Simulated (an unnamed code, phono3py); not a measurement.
# HgS (Cinnabar, P3_221): solver, mesh and scattering choices in phono3py, part 2 of 6

Wanted: the sensitivity of κ of HgS (Cinnabar) to the choices of the transport step.

The unnamed code and phono3py 4.10.0; DFT PBE, scalar-relativistic, plane waves, PAW (the session's first sound run).

So far, κ at 300 K (W/m/K): step 3 (relaxation-time solution) 1.86; step 5 (isotopes none) 1.91.

### 6. Another q-mesh, third order supercell 2×2×1, supercell 2×2×1

Level of this step: DFT PBE, scalar-relativistic, plane waves, PAW; phono3py on the unnamed code's force constants (phono3py).

The q-mesh of the transport sums changes, with the same scattering terms.

Contents of phono3py.yaml:

```yaml
phono3py:
  version: "4.10.0"
  frequency_unit_conversion_factor: 15.633302
  symmetry_tolerance: 1.00000e-05

physical_unit:
  atomic_mass: "AMU"
  length: "angstrom"

space_group:
  type: "P3_221"
  number: 154
  Hall_symbol: "P 32 2\""

primitive_matrix:
- [  1.000000000000000,  0.000000000000000,  0.000000000000000 ]
- [  0.000000000000000,  1.000000000000000,  0.000000000000000 ]
- [  0.000000000000000,  0.000000000000000,  1.000000000000000 ]

supercell_matrix:
- [   2,   0,   0 ]
- [   0,   2,   0 ]
- [   0,   0,   1 ]

# [primitive_cell block left out]
unit_cell:
  lattice:
  - [     4.465201924797706,     0.000000000000000,     0.000000000000000 ] # a
  - [    -2.232600962398853,     3.866978299901986,     0.000000000000000 ] # b
  - [     0.000000000000000,     0.000000000000000,     9.758951253899999 ] # c
  points:
  - symbol: Hg # 1
    coordinates: [  0.769325661200000,  0.000000000000000,  0.666666666666667 ]
    mass: 200.592000
    reduced_to: 1
  - symbol: Hg # 2
    coordinates: [  0.000000000000000,  0.769325661200000,  0.333333333333333 ]
    mass: 200.592000
    reduced_to: 2
  - symbol: Hg # 3
    coordinates: [  0.230674338800000,  0.230674338800000,  0.000000000000000 ]
    mass: 200.592000
    reduced_to: 3
  - symbol: S # 4
    coordinates: [  0.446774780700000,  0.000000000000000,  0.166666666666667 ]
    mass: 32.060000
    reduced_to: 4
  - symbol: S # 5
    coordinates: [  0.000000000000000,  0.446774780700000,  0.833333333333333 ]
    mass: 32.060000
    reduced_to: 5
  - symbol: S # 6
    coordinates: [  0.553225219300000,  0.553225219300000,  0.500000000000000 ]
    mass: 32.060000
    reduced_to: 6

# [supercell block left out]
phonon_supercell_matrix:
- [   2,   0,   0 ]
- [   0,   2,   0 ]
- [   0,   0,   1 ]

# [phonon_primitive_cell block left out]
# [phonon_supercell block left out]
nac:
  born_effective_charge:
  - # 1 (Hg)
    - [  0.925609239856292,  0.000000000000000,  0.000000000000000 ]
    - [  0.000000000000000,  1.883785317413608,  0.145232903355379 ]
    - [  0.000000000000000,  0.914338916638831,  2.049725641211024 ]
  - # 2 (Hg)
    - [  1.644241298024280,  0.414902412231582, -0.125775383771129 ]
    - [  0.414902412231582,  1.165153259245621, -0.072616451677690 ]
    - [ -0.791840729477970, -0.457169458319416,  2.049725641211024 ]
  - # 3 (Hg)
    - [  1.644241298024280, -0.414902412231582,  0.125775383771129 ]
    - [ -0.414902412231582,  1.165153259245621, -0.072616451677690 ]
    - [  0.791840729477970, -0.457169458319416,  2.049725641211024 ]
  - # 4 (S)
    - [ -1.339485540350419,  0.000000000000000,  0.000000000000000 ]
    - [  0.000000000000000, -1.469909016919481, -0.007623402417576 ]
    - [  0.000000000000000,  0.199573763225064, -2.049725641211025 ]
  - # 5 (S)
    - [ -1.437303147777216, -0.056475021979346,  0.006602060156892 ]
    - [ -0.056475021979346, -1.372091409492684,  0.003811701208788 ]
    - [ -0.172835948881766, -0.099786881612532, -2.049725641211026 ]
  - # 6 (S)
    - [ -1.437303147777216,  0.056475021979346, -0.006602060156892 ]
    - [  0.056475021979346, -1.372091409492684,  0.003811701208788 ]
    - [  0.172835948881766, -0.099786881612532, -2.049725641211025 ]
  dielectric_constant:
    - [  5.557940479232872,  0.000000000000000,  0.000000000000000 ]
    - [  0.000000000000000,  5.557940479232870,  0.000000000000000 ]
    - [  0.000000000000000,  0.000000000000000,  7.710251216933109 ]
  unit_conversion_factor: 14.399645
```

Launch:

```sh
phono3py phono3py.yaml --mesh 3 3 1 --br --isotope --ts 100 300 600
```

Log:

```text
[banner, memory and clock lines left out]
Rust backend (phonors) using rayon (8 threads).
Running in phono3py.load mode.
Spglib version 2.8.0
----------------------------- General settings -----------------------------
Run mode: conductivity-RTA
HDF5 data compression filter: gzip
Crystal structure was read from "phono3py.yaml".
Supercell (dim): [2 2 1]
Phonon supercell (dim-fc2): [2 2 1]
Primitive matrix:
  [1. 0. 0.]
  [0. 1. 0.]
  [0. 0. 1.]
Spacegroup: P3_221 (154)
Use -v option to watch primitive cell, unit cell, and supercell structures.
NAC parameters were read from "phono3py.yaml".
fc3 was read from "fc3.hdf5".
fc2 was read from "fc2.hdf5".
----------------------------- Force constants ------------------------------
Max drift of fc3: 0.00000300 (xxx) 0.00000300 (xxx) 0.00000300 (xxx)
Max drift of fc2: 0.00000500 (yy) 0.00000500 (yy)
--------------------------- Calculation settings ---------------------------
Non-analytical term correction (NAC): True
NAC unit conversion factor:  14.39964
BZ integration: Tetrahedron-method
Temperature:  100.0  300.0  600.0
Cutoff frequency: 0.01
Mesh sampling: [ 3 3 1 ]
Generating grid system ... [ 3 3 1 ]
fc3-r2q-transformation over three atoms: True
--------------------------- Phonon calculations ----------------------------
  PRB 50, 13035(R) (1994), PRB 55, 10355 (1997)
  G-cutoff distance: 0.75, Number of G-points: 309, Lambda: 0.20
Running harmonic phonon calculations...
-------------------- Lattice thermal conductivity (RTA) --------------------
Running heat capacity calculations...
Running velocity calculations...
Running isotope scattering calculations with tetrahedron method...
======================= Grid point 0 (1/3) =======================
q-point: ( 0.00  0.00  0.00)
Boundary mean free path (millimeter): 1000.000
Mass variance parameters: 6.53e-05 6.53e-05 6.53e-05 1.65e-04 1.65e-04 1.65e-04
Number of triplets: 3
Frequency     group velocity (x, y, z)     |gv|
   0.001   (   0.000    0.000    0.000)    0.000
   0.001   (   0.000    0.000   -0.000)    0.000
   0.002   (   0.000   -0.000    0.000)    0.000
   1.015   (   0.000    0.000    0.000)    0.000
   1.168   (   0.000    0.000    0.000)    0.000
   1.168   (   0.000    0.000    0.000)    0.000
   1.477   (   0.000    0.000   -0.000)    0.000
   2.326   (   0.000    0.000   -0.000)    0.000
   2.326   (   0.000    0.000   -0.000)    0.000
   2.354   (  -0.000    0.000    0.000)    0.000
   2.816   (   0.000    0.000   -0.000)    0.000
   2.816   (   0.000    0.000    0.000)    0.000
   8.098   (   0.000    0.000    0.000)    0.000
   8.715   (   0.000    0.000    0.000)    0.000
   8.715   (   0.000    0.000    0.000)    0.000
  10.151   (   0.000    0.000    0.000)    0.000
[...]
======================= Grid point 1 (2/3) =======================
q-point: ( 0.33  0.00  0.00)
Boundary mean free path (millimeter): 1000.000
Mass variance parameters: 6.53e-05 6.53e-05 6.53e-05 1.65e-04 1.65e-04 1.65e-04
Number of triplets: 4
Frequency     group velocity (x, y, z)     |gv|
[...]
======================= Grid point 4 (3/3) =======================
q-point: ( 0.33  0.33  0.00)
Boundary mean free path (millimeter): 1000.000
Mass variance parameters: 6.53e-05 6.53e-05 6.53e-05 1.65e-04 1.65e-04 1.65e-04
Number of triplets: 3
Frequency     group velocity (x, y, z)     |gv|
[...]
3.600   (  -0.349   -0.604    0.000)    0.698
   3.600   (   0.349    0.604    0.000)    0.698
   8.523   (  -0.000   -0.000    0.000)    0.000
   8.994   (  -0.109   -0.188    0.000)    0.218
   8.994   (   0.109    0.188    0.000)    0.218
  10.022   (  -0.185   -0.320    0.000)    0.369
  10.022   (   0.185    0.320    0.000)    0.369
  10.478   (  -0.000   -0.000    0.000)    0.000
=================== End of collection of collisions ===================
----------- Thermal conductivity (W/m-k) with tetrahedron method -----------
#  T(K)        xx         yy         zz         yz         xz         xy
  100.0       1.851      1.851      1.365     -0.000      0.000     -0.000
  300.0       0.635      0.635      0.467     -0.000      0.000     -0.000
  600.0       0.324      0.324      0.237     -0.000      0.000     -0.000

Thermal conductivity related properties were written into
"kappa-m331.hdf5".
Summary of calculation was written in "phono3py.yaml".
```

Run time: 0.53 s. Hardware: 8 threads of Arm Neoverse V1, shared host; peak memory 0.07 GiB.

Numbers from this step:

- κ at 300 K: 0.579 W/m/K
- κ xx, yy, zz at 300 K: 0.6348, 0.6348, 0.4673 W/m/K

W/m/K. Kappa, by row:

```csv
T (K),xx,yy,zz,yz,xz,xy
100,1.851,1.851,1.365,0,0,0
300,0.6348,0.6348,0.4673,0,0,0
600,0.3243,0.3243,0.2369,0,0,0
```

This mesh is too coarse for the transport sums: κ at 300 K comes out at 0.579 against 1.86 W/(m K) in the base run.

### 7. Another q-mesh, third order supercell 2×2×1, supercell 2×2×1 (run 2)

The q-mesh of the transport sums changes, with the same scattering terms.

phono3py.yaml is that of step 6.

Launch:

```sh
phono3py phono3py.yaml --mesh 5 5 3 --br --isotope --ts 100 300 600
```

Log:

```text
[banner, memory and clock lines left out]
Rust backend (phonors) using rayon (8 threads).
Running in phono3py.load mode.
Spglib version 2.8.0
----------------------------- General settings -----------------------------
Run mode: conductivity-RTA
HDF5 data compression filter: gzip
Crystal structure was read from "phono3py.yaml".
Supercell (dim): [2 2 1]
Phonon supercell (dim-fc2): [2 2 1]
Primitive matrix:
  [1. 0. 0.]
  [0. 1. 0.]
  [0. 0. 1.]
Spacegroup: P3_221 (154)
Use -v option to watch primitive cell, unit cell, and supercell structures.
[...]
10.255   (  -0.341   -0.121    5.841)    5.853
  10.419   (   0.230    0.096   -3.383)    3.392
=================== End of collection of collisions ===================
----------- Thermal conductivity (W/m-k) with tetrahedron method -----------
#  T(K)        xx         yy         zz         yz         xz         xy
  100.0       3.381      3.381      5.657      0.000     -0.000     -0.000
  300.0       1.088      1.088      2.063      0.000     -0.000     -0.000
  600.0       0.544      0.544      1.068      0.000     -0.000     -0.000

Thermal conductivity related properties were written into
"kappa-m553.hdf5".
Summary of calculation was written in "phono3py.yaml".
```

It took 0.67 s on 8 threads; peak memory 0.07 GiB; 1.1 s of CPU time.

This mesh is too coarse for the transport sums: κ at 300 K comes out at 1.41 against 1.86 W/(m K) in the base run.

### 8. Another q-mesh, third order supercell 2×2×1, supercell 2×2×1 (run 3)

The q-mesh of the transport sums changes, with the same scattering terms.

phono3py.yaml is that of step 7.

Launch:

```sh
phono3py phono3py.yaml --mesh 9 9 3 --br --isotope --ts 100 300 600
```

Log:

```text
[banner, memory and clock lines left out]
Rust backend (phonors) using rayon (8 threads).
Running in phono3py.load mode.
Spglib version 2.8.0
----------------------------- General settings -----------------------------
Run mode: conductivity-RTA
HDF5 data compression filter: gzip
Crystal structure was read from "phono3py.yaml".
Supercell (dim): [2 2 1]
Phonon supercell (dim-fc2): [2 2 1]
Primitive matrix:
  [1. 0. 0.]
  [0. 1. 0.]
  [0. 0. 1.]
Spacegroup: P3_221 (154)
Use -v option to watch primitive cell, unit cell, and supercell structures.
[...]
10.257   (  -0.000   -0.000    5.914)    5.914
  10.419   (  -0.000   -0.000   -3.388)    3.388
=================== End of collection of collisions ===================
----------- Thermal conductivity (W/m-k) with tetrahedron method -----------
#  T(K)        xx         yy         zz         yz         xz         xy
  100.0       4.228      4.228      5.229     -0.000     -0.000     -0.000
  300.0       1.362      1.362      1.984     -0.000     -0.000     -0.000
  600.0       0.680      0.680      1.038     -0.000     -0.000     -0.000

Thermal conductivity related properties were written into
"kappa-m993.hdf5".
Summary of calculation was written in "phono3py.yaml".
```

Wall time 1.1 s (8 threads); peak memory 0.07 GiB; 4.1 s of CPU time.

W/m/K. Kappa, by row:

```csv
T (K),xx,yy,zz,yz,xz,xy
100,4.228,4.228,5.229,0,0,0
300,1.362,1.362,1.984,0,0,0
600,0.6803,0.6803,1.038,0,0,0
```

This mesh is too coarse for the transport sums: κ at 300 K comes out at 1.57 against 1.86 W/(m K) in the base run.

### 9. Another q-mesh, third order supercell 2×2×1, supercell 2×2×1 (run 4)

The q-mesh of the transport sums changes, with the same scattering terms.

phono3py.yaml is that of step 8.

Launch:

```sh
phono3py phono3py.yaml --mesh 11 11 5 --br --isotope --ts 100 300 600
```

Log:

```text
[banner, memory and clock lines left out]
Rust backend (phonors) using rayon (8 threads).
Running in phono3py.load mode.
Spglib version 2.8.0
----------------------------- General settings -----------------------------
Run mode: conductivity-RTA
HDF5 data compression filter: gzip
Crystal structure was read from "phono3py.yaml".
Supercell (dim): [2 2 1]
Phonon supercell (dim-fc2): [2 2 1]
Primitive matrix:
  [1. 0. 0.]
  [0. 1. 0.]
  [0. 0. 1.]
Spacegroup: P3_221 (154)
Use -v option to watch primitive cell, unit cell, and supercell structures.
[...]
10.295   (  -0.107    0.022    5.470)    5.471
  10.394   (   0.057    0.035   -3.961)    3.961
=================== End of collection of collisions ===================
----------- Thermal conductivity (W/m-k) with tetrahedron method -----------
#  T(K)        xx         yy         zz         yz         xz         xy
  100.0       3.973      3.973      7.973      0.000     -0.000     -0.000
  300.0       1.295      1.295      2.868      0.000     -0.000     -0.000
  600.0       0.649      0.649      1.475      0.000     -0.000     -0.000

Thermal conductivity related properties were written into
"kappa-m11115.hdf5".
Summary of calculation was written in "phono3py.yaml".
```

Elapsed: 3.3 s, on 8 threads; peak memory 0.07 GiB; 19 s of CPU time.

W/m/K. Kappa, by row:

```csv
T (K),xx,yy,zz,yz,xz,xy
100,3.973,3.973,7.973,0,0,0
300,1.295,1.295,2.868,0,0,0
600,0.6486,0.6486,1.475,0,0,0
```

κ at 300 K goes from 1.86 in the base run to 1.82 W/(m K).

### 10. Another q-mesh, third order supercell 2×2×1, supercell 2×2×1 (run 5)

The q-mesh of the transport sums changes, with the same scattering terms.

phono3py.yaml is that of step 9.

Launch:

```sh
phono3py phono3py.yaml --mesh 15 15 7 --br --isotope --ts 100 300 600
```

Log:

```text
[banner, memory and clock lines left out]
Rust backend (phonors) using rayon (8 threads).
Running in phono3py.load mode.
Spglib version 2.8.0
----------------------------- General settings -----------------------------
Run mode: conductivity-RTA
HDF5 data compression filter: gzip
Crystal structure was read from "phono3py.yaml".
Supercell (dim): [2 2 1]
Phonon supercell (dim-fc2): [2 2 1]
Primitive matrix:
  [1. 0. 0.]
  [0. 1. 0.]
  [0. 0. 1.]
Spacegroup: P3_221 (154)
Use -v option to watch primitive cell, unit cell, and supercell structures.
[...]
10.312   (  -0.000   -0.000    5.308)    5.308
  10.382   (  -0.000   -0.000   -4.227)    4.227
=================== End of collection of collisions ===================
----------- Thermal conductivity (W/m-k) with tetrahedron method -----------
#  T(K)        xx         yy         zz         yz         xz         xy
  100.0       4.108      4.108      7.875      0.000     -0.000     -0.000
  300.0       1.343      1.343      2.858      0.000     -0.000     -0.000
  600.0       0.673      0.673      1.470      0.000     -0.000     -0.000

Thermal conductivity related properties were written into
"kappa-m15157.hdf5".
Summary of calculation was written in "phono3py.yaml".
```

It took 16 s on 8 threads; peak memory 0.09 GiB.

W/m/K. Kappa, by row:

```csv
T (K),xx,yy,zz,yz,xz,xy
100,4.108,4.108,7.875,0,0,0
300,1.343,1.343,2.858,0,0,0
600,0.6727,0.6727,1.47,0,0,0
```

κ at 300 K goes from 1.86 in the base run to 1.85 W/(m K).

### 11. Another q-mesh, third order supercell 2×2×1, supercell 2×2×1 (run 6)

The q-mesh of the transport sums changes, with the same scattering terms.

phono3py.yaml is that of step 10.

Launch:

```sh
phono3py phono3py.yaml --mesh 19 19 7 --br --isotope --ts 100 300 600
```

Log:

```text
[banner, memory and clock lines left out]
Rust backend (phonors) using rayon (8 threads).
Running in phono3py.load mode.
Spglib version 2.8.0
----------------------------- General settings -----------------------------
Run mode: conductivity-RTA
HDF5 data compression filter: gzip
Crystal structure was read from "phono3py.yaml".
Supercell (dim): [2 2 1]
Phonon supercell (dim-fc2): [2 2 1]
Primitive matrix:
  [1. 0. 0.]
  [0. 1. 0.]
  [0. 0. 1.]
Spacegroup: P3_221 (154)
Use -v option to watch primitive cell, unit cell, and supercell structures.
[...]
10.311   (   0.072    0.069    5.276)    5.277
  10.382   (  -0.025    0.005   -4.196)    4.196
=================== End of collection of collisions ===================
----------- Thermal conductivity (W/m-k) with tetrahedron method -----------
#  T(K)        xx         yy         zz         yz         xz         xy
  100.0       4.217      4.217      7.885      0.000     -0.000     -0.000
  300.0       1.380      1.380      2.864      0.000     -0.000     -0.000
  600.0       0.691      0.691      1.473      0.000     -0.000     -0.000

Thermal conductivity related properties were written into
"kappa-m19197.hdf5".
Summary of calculation was written in "phono3py.yaml".
```

Elapsed: 37 s, on 8 threads; peak memory 0.11 GiB; 4.5 min of CPU time.

W/m/K. Kappa, by row:

```csv
T (K),xx,yy,zz,yz,xz,xy
100,4.217,4.217,7.885,0,0,0
300,1.38,1.38,2.864,0,0,0
600,0.6913,0.6913,1.473,0,0,0
```

κ at 300 K goes from 1.86 in the base run to 1.88 W/(m K).

### 12. Another q-mesh, third order supercell 2×2×1, supercell 2×2×1 (run 7)

The q-mesh of the transport sums changes, with the same scattering terms.

phono3py.yaml is that of step 11.

Launch:

```sh
phono3py phono3py.yaml --mesh 23 23 9 --br --isotope --ts 100 300 600
```

Log:

```text
[banner, memory and clock lines left out]
Rust backend (phonors) using rayon (8 threads).
Running in phono3py.load mode.
Spglib version 2.8.0
----------------------------- General settings -----------------------------
Run mode: conductivity-RTA
HDF5 data compression filter: gzip
Crystal structure was read from "phono3py.yaml".
Supercell (dim): [2 2 1]
Phonon supercell (dim-fc2): [2 2 1]
Primitive matrix:
  [1. 0. 0.]
  [0. 1. 0.]
  [0. 0. 1.]
Spacegroup: P3_221 (154)
Use -v option to watch primitive cell, unit cell, and supercell structures.
[...]
10.320   (  -0.047    0.044    5.175)    5.175
  10.375   (   0.021   -0.003   -4.335)    4.335
=================== End of collection of collisions ===================
----------- Thermal conductivity (W/m-k) with tetrahedron method -----------
#  T(K)        xx         yy         zz         yz         xz         xy
  100.0       4.224      4.224      8.139      0.000     -0.000     -0.000
  300.0       1.384      1.384      2.951      0.000     -0.000     -0.000
  600.0       0.693      0.693      1.516      0.000     -0.000     -0.000

Thermal conductivity related properties were written into
"kappa-m23239.hdf5".
Summary of calculation was written in "phono3py.yaml".
```

Elapsed: 2 min, on 8 threads; peak memory 0.14 GiB; 15 min of CPU time.

W/m/K. Kappa, by row:

```csv
T (K),xx,yy,zz,yz,xz,xy
100,4.224,4.224,8.139,0,0,0
300,1.384,1.384,2.951,0,0,0
600,0.6934,0.6934,1.516,0,0,0
```

κ at 300 K goes from 1.86 in the base run to 1.91 W/(m K).

### 13. Mesh convergence

This step: DFT PBE, scalar-relativistic, plane waves, PAW (phono3py 4.10.0).

Series, by row:

```csv
q mesh,kappa at 100 K (W/m/K),kappa at 300 K (W/m/K),kappa at 600 K (W/m/K),seconds
3x3x1,1.689,0.579,0.2952,0.53
5x5x3,4.14,1.413,0.7183,0.67
9x9x3,4.562,1.569,0.7995,1.12
11x11x5,5.306,1.819,0.9241,3.28
15x15x7,5.364,1.848,0.9385,15.51
19x19x7,5.44,1.875,0.9519,36.53
23x23x9,5.529,1.906,0.9676,118.3
```

(Part 2 of 6 ends here.)

[Logs are printed without paths, hosts, clocks, repeated set-up lines and the standing remarks that a program may print on its own settings, such as how far it seeks lower states.]

[Hosts, paths, dates, database ids (printed as entryN), source tags and the programs' standing remarks are cut or masked in the printed files.]

[A step with changed settings may run another functional than the one named; its input shows which.]
